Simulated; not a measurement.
**Cu_i (void) in MgO (Fm-3m), charge 0**

How does the lattice of MgO (Fm-3m) respond to Cu_i (void) at charge 0, and which states lie at the filling edge? The model is a cell of 54 host atoms with 1 Cu put in.

Main program and level: unnamed code; plane-wave PAW DFT, r2SCAN; relaxation and single points of a defect supercell.

## (1) The structure

The cell holds 55 atoms: 27 Mg, 27 O and 1 Cu. Its edges and angles: a = 8.925 Å, b = 8.925 Å, c = 8.925 Å, α = 60.0°, β = 60.0°, γ = 60.0°. It derives from MgO (space group Fm-3m). Nearest the centre at fractional (0.250, 0.250, 0.917): Cu55 at 0.00 Å, Mg25 at 1.82 Å, O2 at 1.82 Å, Mg19 at 1.82 Å, O24 at 1.82 Å, O12 at 1.82 Å, Mg7 at 1.82 Å, Mg29 at 1.82 Å.

As a file:

```xyz
55
Lattice="0.0000 6.3112 6.3112 6.3112 0.0000 6.3112 6.3112 6.3112 0.0000" Properties=species:S:1:pos:R:3 pbc="T T T"
Mg    0.0000    0.0000    0.0000
O     2.1037    2.1037    2.1037
Mg    2.1037    2.1037    0.0000
O     4.2075    4.2075    2.1037
Mg    4.2075    4.2075    0.0000
O     6.3112    6.3112    2.1037
Mg    2.1037    0.0000    2.1037
O     4.2075    2.1037    4.2075
Mg    4.2075    2.1037    2.1037
O     6.3112    4.2075    4.2075
Mg    6.3112    4.2075    2.1037
O     8.4150    6.3112    4.2075
Mg    4.2075    0.0000    4.2075
O     6.3112    2.1037    6.3112
Mg    6.3112    2.1037    4.2075
O     8.4150    4.2075    6.3112
Mg    8.4150    4.2075    4.2075
O    10.5187    6.3112    6.3112
Mg    0.0000    2.1037    2.1037
O     2.1037    4.2075    4.2075
Mg    2.1037    4.2075    2.1037
O     4.2075    6.3112    4.2075
Mg    4.2075    6.3112    2.1037
O     6.3112    8.4150    4.2075
Mg    2.1037    2.1037    4.2075
O     4.2075    4.2075    6.3112
Mg    4.2075    4.2075    4.2075
O     6.3112    6.3112    6.3112
Mg    6.3112    6.3112    4.2075
O     8.4150    8.4150    6.3112
Mg    4.2075    2.1037    6.3112
O     6.3112    4.2075    8.4150
Mg    6.3112    4.2075    6.3112
O     8.4150    6.3112    8.4150
Mg    8.4150    6.3112    6.3112
O    10.5187    8.4150    8.4150
Mg    0.0000    4.2075    4.2075
O     2.1037    6.3112    6.3112
Mg    2.1037    6.3112    4.2075
O     4.2075    8.4150    6.3112
Mg    4.2075    8.4150    4.2075
O     6.3112   10.5187    6.3112
Mg    2.1037    4.2075    6.3112
O     4.2075    6.3112    8.4150
Mg    4.2075    6.3112    6.3112
O     6.3112    8.4150    8.4150
Mg    6.3112    8.4150    6.3112
O     8.4150   10.5187    8.4150
Mg    4.2075    4.2075    8.4150
O     6.3112    6.3112   10.5187
Mg    6.3112    6.3112    8.4150
O     8.4150    8.4150   10.5187
Mg    8.4150    8.4150    8.4150
O    10.5187   10.5187   10.5187
Cu    7.3631    7.3631    3.1556
```

Known beforehand: the electronic dielectric constant, 3.24, and the static one, 10.37, from a response run on this crystal (DFPT, PBEsol) at that run's own cell.

The cell's shortest repeat is 8.9 Å.

Spin is on, and the cell's moment is fixed at 1 μB.

## (2) Geometry, r2SCAN

Random displacements of about 0.05 Å break the site symmetry at the start, so that the relaxation can reach a distorted minimum if there is one. Forces are taken at one point at (¼, ¼, ¼). The electron count is odd, so at least one spin is unpaired; this run locks the moment at 1 μB.

q0_M1.relax/input.yaml reads:

```yaml
crystal:
  lattice:
    - [0.0, 2.10374764, 2.10374764]
    - [2.10374764, 0.0, 2.10374764]
    - [2.10374764, 2.10374764, 0.0]
  atoms:
    - { symbol: Mg, position: [0.0, 0.0, 0.0] }
    - { symbol: O, position: [0.5, 0.5, 0.5] }
  supercell: [3, 3, 3]
  defects: [{ interstitial: { symbol: Cu, position: [0.25, 0.25, 0.916667] } }]
basis:
  ecutwfc: 500
  xc_grid: 2
hamiltonian:
  xc: r2scan
  pseudopotentials: { kind: paw, paw: { folder: soft_1 } }
kpoints:
  mp_grid: { grid: [1, 1, 1], shift: [0.25, 0.25, 0.25] }
magnetization:
  spin_polarized: true
  initial_magnetization: 1
  spin_locking: { lock_magnetization: hard }
scf:
  occupations: { method: fixed }
  max_iter: 80
output:
  forces: true
  charged_corrections: { epsilon: 3.24, static_epsilon: 10.37 }
relax:
  f_tol: 0.02
  max_steps: 80
  random_displacement: { amplitude: 0.05, seed: 2640 }
checkpoint:
  write: "../q0_M1.relax.run"
  compress: false
  write_wavefunctions: true
  write_every: 100000
```

On the command line:

```
> dft run input.yaml --threads 4 --pin off --max-ram 7536MiB --backend cpu --events-out ev --progress --plain --runs-dir out
```

Numbers of over 12 decimals in the logs are rounded to 6 here.

Output:

```text
[... repeated set-up lines and file paths are left out, and long positions are rounded to six places ...]
Warning: This run holds its total moment fixed (magnetization.spin_locking.lock_magnetization: hard) and mixes its density by anderson or broyden (scf.mixing.algorithm, typed or taken by auto). [...]
Engine: dft, x86_64-unknown-linux-gnu
Pseudopotentials: kind: paw
Pseudopotential: Mg, paw, valence charge 10, recommended cutoff 500 eV (meta_gga), soft_1/Mg.paw
Pseudopotential: O, paw, valence charge 6, recommended cutoff 500 eV (meta_gga), soft_1/O.paw
Pseudopotential: Cu, paw, valence charge 19, recommended cutoff 500 eV (meta_gga), soft_1/Cu.paw
Functional definition: r2SCAN
  parameter k0 = 0.174
  parameter k1 = 0.065
  parameter a1 = 4.9479
  exchange = r2scan_x(k0 = k0, k1 = k1, a1 = a1)
  correlation = r2scan_c
Crystal: 55 atoms, lattice volume = 502.776 Å³
Basis set: ecut = 500 eV, 12675 PW (Γ), exchange–correlation on 144×144×144 points (8 copies of the dense FFT grid, shifted against one another)
Bands: 281, of which v1, the nominal top of the filled ones, is band 226 counted from 1 (225 counted from 0)
Symmetry: 1 space group operations
k-points: 1
Non-local potential: Mg, projectors of the file, l = 0: 3, l = 1: 2, l = 2: 1
Non-local potential: O, projectors of the file, l = 0: 2, l = 1: 2, l = 2: 1
Non-local potential: Cu, projectors of the file, l = 0: 3, l = 1: 2, l = 2: 3, l = 3: 1
PAW form: soft (Blöchl's): semilocal exchange-correlation on the pseudo side does not see the compensation charge
PAW frozen core: Mg, regenerated for the run's functional (the file was generated under x = pbe(κ = 0.804, μ = 0.219515), c = pbe(β = 0.066725))
PAW frozen core: O, regenerated for the run's functional (the file was generated under x = pbe(κ = 0.804, μ = 0.219515), c = pbe(β = 0.066725))
PAW frozen core: Cu, regenerated for the run's functional (the file was generated under x = pbe(κ = 0.804, μ = 0.219515), c = pbe(β = 0.066725))
PAW one-centre angular grid: Mg, 302 points (default); XC on 224 Gauss nodes
PAW one-centre angular grid: O, 302 points (default); XC on 160 Gauss nodes
PAW one-centre angular grid: Cu, 590 points (default); XC on 160 Gauss nodes
Initial density: superposition of atomic densities (chi_scale 0.1, normalization cell, long waves kept (reshape's long-wave potential 0.26 eV rms))
Starting moments: Σ|m| = 1 μB on 55 of 55 sites
Initial wavefunctions: pseudopotential atomic-orbital guess
Functional: x = r2scan, c = r2scan; τ floored in thin density (d = 2e-4 eV/Å³)
SCF iter   1: F=—  HF=-74057.284862 eV  |F-HF|=—  |Δ(HF+E_count)|=         —  Δρ=4.55e-2 (↑4.23e-2 ↓4.55e-2)  dr2=2.37e1  dr2_τ=4.95e-1  dr2_m=3.66e-2  M=1.000 μB ∫|m|=1.001 μB  β_m=1.20  ethr=3.10e-3  ⟨swp⟩=5.0  Hψ=1626  notcnv=0  defer=104
preconditioner: auto → Resta (q_TF=auto, 2.679 Å⁻¹)  ε∞=3.1  [insulator: Δε(μ)=1.871 eV  Ē_g=16.945 eV  n_scr=168 (ndim 8)  ℏωp=24.8 eV  f_vac=0.000  ε∞_Penn≈3.1]
spin=Collinear: Resta preconditioning applied to the charge; magnetization (m = ρ↑ − ρ↓) channel mixes plain (no charge-response kernel on spin).
SCF iter   2: F=—  HF=-74061.449334 eV  |F-HF|=—  |Δ(HF+E_count)|=    4.16e0  Δρ=2.82e-2 (↑2.82e-2 ↓2.79e-2)  dr2=1.02e1  dr2_τ=8.72e-2  dr2_m=2.64e-3  M=1.000 μB ∫|m|=1.051 μB  β_m=1.20  ethr=3.10e-3  ⟨swp⟩=2.0  Hψ=1037  notcnv=0  defer=104  κ⁻¹=1.0e0(r=1)
SCF iter   3: F=—  HF=-74064.544781 eV  |F-HF|=—  |Δ(HF+E_count)|=    3.10e0  Δρ=1.23e-2 (↑1.15e-2 ↓1.23e-2)  dr2=1.92e0  dr2_τ=3.18e-2  dr2_m=3.37e-3  M=1.000 μB ∫|m|=1.052 μB  β_m=1.20  ethr=2.27e-3  ⟨swp⟩=3.0  Hψ=869  notcnv=0  defer=106  κ⁻¹=1.0e-1(r=2)
SCF iter   4: F=—  HF=-74065.912039 eV  |F-HF|=—  |Δ(HF+E_count)|=    1.37e0  Δρ=4.45e-3 (↑4.45e-3 ↓4.45e-3)  dr2=1.96e-1  dr2_τ=3.92e-3  dr2_m=1.54e-3  M=1.000 μB ∫|m|=1.036 μB  β_m=1.20  ethr=4.25e-4  ⟨swp⟩=2.0  Hψ=1060  notcnv=0  defer=106  κ⁻¹=1.4e-2(r=3)
SCF iter   5: F=—  HF=-74066.073604 eV  |F-HF|=—  |Δ(HF+E_count)|=   1.62e-1  Δρ=2.84e-3 (↑2.84e-3 ↓2.68e-3)  dr2=6.60e-2  dr2_τ=1.03e-3  dr2_m=3.74e-4  M=1.000 μB ∫|m|=1.034 μB  β_m=1.20  ethr=4.34e-5  ⟨swp⟩=2.0  Hψ=645  notcnv=0  defer=107  κ⁻¹=3.4e-3(r=4)
SCF iter   6: F=—  HF=-74066.103186 eV  |F-HF|=—  |Δ(HF+E_count)|=   2.96e-2  Δρ=9.18e-4 (↑9.18e-4 ↓8.80e-4)  dr2=8.60e-3  dr2_τ=1.35e-4  dr2_m=7.27e-5  M=1.000 μB ∫|m|=1.035 μB  β_m=1.20  ethr=1.46e-5  ⟨swp⟩=2.5  Hψ=923  notcnv=0  defer=107  κ⁻¹=4.5e-4(r=5)
SCF iter   7: F=—  HF=-74066.105471 eV  |F-HF|=—  |Δ(HF+E_count)|=   2.29e-3  Δρ=4.85e-4 (↑4.52e-4 ↓4.85e-4)  dr2=2.27e-3  dr2_τ=4.39e-5  dr2_m=2.71e-5  M=1.000 μB ∫|m|=1.035 μB  β_m=1.20  ethr=1.91e-6  ⟨swp⟩=2.0  Hψ=606  notcnv=0  defer=107  κ⁻¹=1.2e-4(r=6)
SCF iter   8: F=—  HF=-74066.106220 eV  |F-HF|=—  |Δ(HF+E_count)|=   7.49e-4  Δρ=1.79e-4 (↑1.77e-4 ↓1.79e-4)  dr2=2.42e-4  dr2_τ=7.52e-6  dr2_m=6.48e-7  M=1.000 μB ∫|m|=1.035 μB  β_m=1.20  ethr=5.04e-7  ⟨swp⟩=2.0  Hψ=970  notcnv=0  defer=107  κ⁻¹=5.0e-6(r=7)
SCF iter   9: F=—  HF=-74066.107125 eV  |F-HF|=—  |Δ(HF+E_count)|=   9.05e-4  Δρ=1.76e-4 (↑1.76e-4 ↓1.54e-4)  dr2=2.40e-4  dr2_τ=1.45e-6  dr2_m=8.34e-7  M=1.000 μB ∫|m|=1.035 μB  β_m=1.20  ethr=5.36e-8  ⟨swp⟩=3.0  Hψ=926  notcnv=0  defer=107  κ⁻¹=2.2e-6(r=8)
SCF iter  10: F=—  HF=-74066.107206 eV  |F-HF|=—  |Δ(HF+E_count)|=   8.11e-5  Δρ=1.21e-4 (↑1.21e-4 ↓1.11e-4)  dr2=1.22e-4  dr2_τ=7.88e-7  dr2_m=1.83e-7  M=1.000 μB ∫|m|=1.035 μB  β_m=1.20  ethr=5.31e-8  ⟨swp⟩=2.0  Hψ=641  notcnv=0  defer=107  κ⁻¹=6.7e-7(r=8)
SCF iter  11: F=—  HF=-74066.107228 eV  |F-HF|=—  |Δ(HF+E_count)|=   2.23e-5  Δρ=3.64e-5 (↑3.64e-5 ↓3.34e-5)  dr2=1.32e-5  dr2_τ=1.05e-7  dr2_m=7.87e-8  M=1.000 μB ∫|m|=1.035 μB  β_m=1.20  ethr=2.71e-8  ⟨swp⟩=2.0  Hψ=919  notcnv=0  defer=107  κ⁻¹=5.4e-7(r=8)
SCF iter  12: F=-74066.107222 eV  HF=-74066.107223 eV  |F-HF|=8.53e-7  |Δ(HF+E_count)|=   5.72e-6  Δρ=1.25e-5 (↑1.25e-5 ↓1.13e-5)  dr2=1.82e-6  dr2_τ=2.56e-8  dr2_m=4.20e-9  M=1.000 μB ∫|m|=1.034 μB  ethr=2.22e-9  ⟨swp⟩=3.0  Hψ=1472  notcnv=0
SCF 1 converged in 12 iterations: F = -74066.107222 eV  dr2 = 1.82e-6
  greatest PAW one-centre occupation: 1.003 electrons in one spin orbital (limit 2), on the Cu atom at site 54 (counted from 0), in its partial waves of l = 0
relax step   1: F+E_penalty+E_count = -74066.10722173 eV  Δ(F+E_penalty+E_count) = +0.000e0 eV  max|allowed force component| = 7.048e0 eV/Å  Δτ_max = 0.0000 Å  (12 SCF iters, dr2 threshold 1.00e-5 eV, accepted)
[... the SCF cycles and remarks between the steps are left out from here to the last step ...]
relax step   2: F+E_penalty+E_count = -74071.57983037 eV  Δ(F+E_penalty+E_count) = -5.473e0 eV  max|allowed force component| = 3.515e0 eV/Å  Δτ_max = 0.1629 Å  (8 SCF iters, dr2 threshold 1.00e-4 eV, accepted)
relax step   3: F+E_penalty+E_count = -74074.54643197 eV  Δ(F+E_penalty+E_count) = -2.967e0 eV  max|allowed force component| = 5.687e-1 eV/Å  Δτ_max = 0.2000 Å  (8 SCF iters, dr2 threshold 1.00e-4 eV, accepted)
relax step   4: F+E_penalty+E_count = -74074.68782178 eV  Δ(F+E_penalty+E_count) = -1.414e-1 eV  max|allowed force component| = 1.035e-1 eV/Å  Δτ_max = 0.0657 Å  (7 SCF iters, dr2 threshold 2.02e-5 eV, accepted)
relax step   5: F+E_penalty+E_count = -74074.69663748 eV  Δ(F+E_penalty+E_count) = -8.816e-3 eV  max|allowed force component| = 1.657e-2 eV/Å  Δτ_max = 0.0148 Å  (8 SCF iters, dr2 threshold 6.70e-7 eV, accepted)
iter 1 solved again at ethr=1.61e-11 eV; its pass at ethr=3.10e-3 eV (dr2=7.28e-8 eV) is discarded
SCF iter   1: F=—  HF=-74074.696637 eV  |F-HF|=—  |Δ(HF+E_count)|=         —  Δρ=2.42e-6 (↑2.37e-6 ↓2.42e-6)  dr2=7.29e-8  dr2_τ=9.54e-10  dr2_m=2.15e-10  M=1.000 μB ∫|m|=1.078 μB  β_m=1.20  ethr=1.61e-11  ⟨swp⟩=1.0  Hψ=1384  notcnv=0  defer=94
SCF iter   2: F=-74074.696637 eV  HF=-74074.696637 eV  |F-HF|=1.48e-8  |Δ(HF+E_count)|=   1.67e-8  Δρ=1.73e-6 (↑1.73e-6 ↓1.73e-6)  dr2=4.02e-8  dr2_τ=5.20e-10  dr2_m=6.70e-12  M=1.000 μB ∫|m|=1.078 μB  ethr=1.61e-11  ⟨swp⟩=2.5  Hψ=1247  notcnv=0
SCF 6 converged in 2 iterations: F = -74074.696637 eV  dr2 = 4.02e-8
relax step   6: F+E_penalty+E_count = -74074.69663749 eV  Δ(F+E_penalty+E_count) = -7.756e-9 eV  max|allowed force component| = 1.657e-2 eV/Å  Δτ_max = 0.0000 Å  (2 SCF iters, accepted)
NSCF: frozen V_eff on 1 k-points
the band table was solved once a step of the walk had ended and its energy, with any forces and stress, was formed, with the checks that follow a solve (2295 applications of the Hamiltonian). They found nothing against the state; [...]
iter 1 solved again at ethr=8.91e-12 eV; its pass at ethr=3.10e-3 eV (dr2=4.02e-8 eV) is discarded
SCF iter   1: F=—  HF=-74074.696637 eV  |F-HF|=—  |Δ(HF+E_count)|=         —  Δρ=1.73e-6 (↑1.73e-6 ↓1.73e-6)  dr2=4.02e-8  dr2_τ=5.20e-10  dr2_m=6.89e-12  M=1.000 μB ∫|m|=1.078 μB  β_m=1.20  ethr=8.91e-12  ⟨swp⟩=1.0  Hψ=1566  notcnv=0
SCF iter   2: F=-74074.696637 eV  HF=-74074.696637 eV  |F-HF|=8.98e-9  |Δ(HF+E_count)|=   9.59e-9  Δρ=1.27e-6 (↑1.27e-6 ↓1.27e-6)  dr2=2.27e-8  dr2_τ=2.91e-10  dr2_m=4.97e-13  M=1.000 μB ∫|m|=1.078 μB  ethr=8.91e-12  ⟨swp⟩=2.0  Hψ=1021  notcnv=0
SCF 7 converged in 2 iterations: F = -74074.696637 eV  dr2 = 2.27e-8
NSCF: frozen V_eff on 1 k-points
the band table was solved once a step of the walk had ended and its energy, with any forces and stress, was formed, with the checks that follow a solve (1621 applications of the Hamiltonian). They found nothing against the state; [...]
SCF converged after 2 iterations
Stability not checked: this state was not tested for a lower state beside it, because the mixer in use, unlike msr1, does not test its closes by its own steps (another_mixer; see scf.mixing.algorithm and scf.lower_state_search)
Magnetization: 1.0000 μB (226.0000 up, 225.0000 down)
Absolute magnetization: 1.0908 μB (∫|ρ↑−ρ↓|, with the PAW one-centre terms)
Spin contamination: 0.0012 ħ² per cell (⟨S²⟩ above its minimum at these occupations)
Per-site moments (μB) at R_I (Å): [(0.00312153, 0.833535), (0.042829, 0.819203), (0.003596, 0.835448), [... 52 left out ...]
Free energy (F): -74074.696637 eV
Harris-Foulkes:  -74074.696637 eV  (|F-HF|=8.98e-9)
Internal energy: -74074.696637 eV  (E = F + TS)
E sigma→0 (E₀):  -74074.696637 eV
Fermi energy:    13.669311 (↑ 13.669311, ↓ 9.552471) eV
--- Per-component energies (eV) ---
  E_band       = -8738.294925
  E_kinetic    = 6893.993902
  E_local      = -51512.143267  (includes V_loc(G=0)·N_el)
  E_nonlocal   = 7579.840048
  E_hartree    = 17788.213986
  E_xc         = -2735.412790
  E_vxc        = -3941.463927  (∫ρ·V_xc dr)
  E_paw        = -14510.320823  (= ΣΔE_a)
  E_vpaw       = -3586.216441  (= ΣTr[D̂ρ^β])
  E_aug_tail   = 0.008073  (compensation charges beyond the density's cutoff)
  E_vtau       = 251.254189  (kinetic-family band-sum trace: ∫τ·v_τ [+ j·A + Jᵃ·Aᵃ] dr)
  E_ewald      = -37577.004633
  E_core_change = -1.871135  (= ΣΔE_core)
  E_smearing   = -0.000000  (= −TS)
  E_closure    = -0.000000  (closes the sum)
  Σ components = -74074.696637   (vs F -74074.696637, Δ=0.00e0)
--- Forces (eV/Å), atoms counted from 1 ---
  atom   1  Mg     0.00601465     0.00269438     0.00352382
  atom   2  O     -0.00795617    -0.00357977     0.01682016
  [... 3 atoms left out ...]
  atom   6  O     -0.00268883     0.00475464    -0.01157439
  atom   7  Mg     0.00452878    -0.00079862    -0.00332290
  atom   8  O     -0.00044989    -0.00555821     0.00065499
  [... 3 atoms left out ...]
  atom  12  O      0.00766843     0.01221672     0.00231179
  [... 6 atoms left out ...]
  atom  19  Mg     0.00096702     0.00416411    -0.00241640
  [... 4 atoms left out ...]
  atom  24  O      0.01424761     0.00535933    -0.00398428
  atom  25  Mg     0.00352577     0.00589626     0.00180280
  [... 3 atoms left out ...]
  atom  29  Mg    -0.00342933    -0.00328186     0.00648211
  [... 25 atoms left out ...]
  atom  55  Cu    -0.00657465    -0.00978708     0.00067476
  max |Σ_I F_I| component: 1.68e-2 eV/Å
--- Band table (eV) ---
  k-point 0 ↑: bands = ["-104.9340", "-66.9620", "-66.9616", "-66.9605", [... 273 left out ...] "21.7181", "21.7206", "21.8491", "21.9207"]
  k-point 0 ↓: bands = ["-104.9790", "-66.9511", "-66.9506", "-66.9495", [... 273 left out ...] "21.7701", "21.7726", "21.9089", "21.9870"]
--- Relaxed structure (6 steps of the walk, 6 accepted, 0 SCFs on fresh bases) ---
  F+E_penalty+E_count = -74074.69663749 eV   max|allowed force component| = 1.657e-2 eV/Å
  atoms:
    - { symbol: Mg, position: [-0.000759, -0.000251, -0.001715] }
    - { symbol: O, position: [0.159384, 0.160111, 0.188705] }
    [... 3 atoms left out ...]
    - { symbol: O, position: [0.158880, 0.159647, 0.824240] }
    - { symbol: Mg, position: [-0.046412, 0.349642, 0.014724] }
    - { symbol: O, position: [0.166030, 0.503366, 0.168695] }
    [... 3 atoms left out ...]
    - { symbol: O, position: [0.159818, 0.522305, 0.825472] }
    [... 6 atoms left out ...]
    - { symbol: Mg, position: [0.349303, -0.046411, 0.014881] }
    [... 4 atoms left out ...]
    - { symbol: O, position: [0.522227, 0.160284, 0.825252] }
    - { symbol: Mg, position: [0.348247, 0.348870, 0.014053] }
    [... 3 atoms left out ...]
    - { symbol: Mg, position: [0.348698, 0.349240, 0.620176] }
    [... 25 atoms left out ...]
    - { symbol: Cu, position: [0.249287, 0.249091, 0.916211] }
```

It took 2.2 min on 4 threads of Intel Xeon 6975P-C (Granite Rapids), shared host; peak memory 2.6 GiB; 8.3 min of CPU time.

The steps of the relaxation:

| step | energy less that of the first step (eV) | largest force component (eV/Å) |
| --- | --- | --- |
| 1 | 0.0000 | 7.0483 |
| 2 | -5.4726 | 3.5151 |
| 3 | -8.4392 | 0.5687 |
| 4 | -8.5806 | 0.1035 |
| 5 | -8.5894 | 0.0166 |
| 6 | -8.5894 | 0.0166 |

The atoms that moved most (Å, from the sites as typed, ahead of the random displacement, the mean shift of all atoms taken out):

| atom | dx | dy | dz | length |
| --- | --- | --- | --- | --- |
| Mg19 | -0.198 | 0.199 | -0.196 | 0.342 |
| Mg7 | 0.197 | -0.196 | -0.194 | 0.339 |
| Mg29 | -0.192 | -0.192 | 0.194 | 0.333 |
| Mg25 | 0.188 | 0.187 | 0.189 | 0.326 |
| O6 | -0.100 | -0.102 | -0.097 | 0.173 |
| O2 | 0.099 | 0.097 | -0.091 | 0.166 |
| O24 | -0.090 | 0.094 | 0.096 | 0.162 |
| O12 | 0.093 | -0.088 | 0.094 | 0.159 |

The largest force component ends at 0.0166 eV/Å, within the tolerance of 0.02 eV/Å. The energy fell by 8.59 eV, counted from the randomly displaced start.

Neighbours of Cu55 at the end:

| atom | distance (Å) |
| --- | --- |
| O6 | 1.981 |
| O2 | 1.986 |
| O24 | 1.989 |
| O12 | 1.991 |
| Mg19 | 2.154 |
| Mg7 | 2.155 |
| Mg29 | 2.157 |
| Mg25 | 2.161 |

(Part 1 of 2 ends here.)

[Logs are printed without paths, hosts, clocks, repeated set-up lines and the standing remarks that a program may print on its own settings, such as how far it seeks lower states.]

[Hosts, paths, dates, database ids (printed as entryN), source tags and the programs' standing remarks are cut or masked in the printed files.]

[A defect's name tells the site on which it was built; relaxed atoms can leave that site.]

[For some hosts the program warned that the k-mesh of the response run may be too coarse for force constants and the static dielectric constant; such warnings are not shown here.]
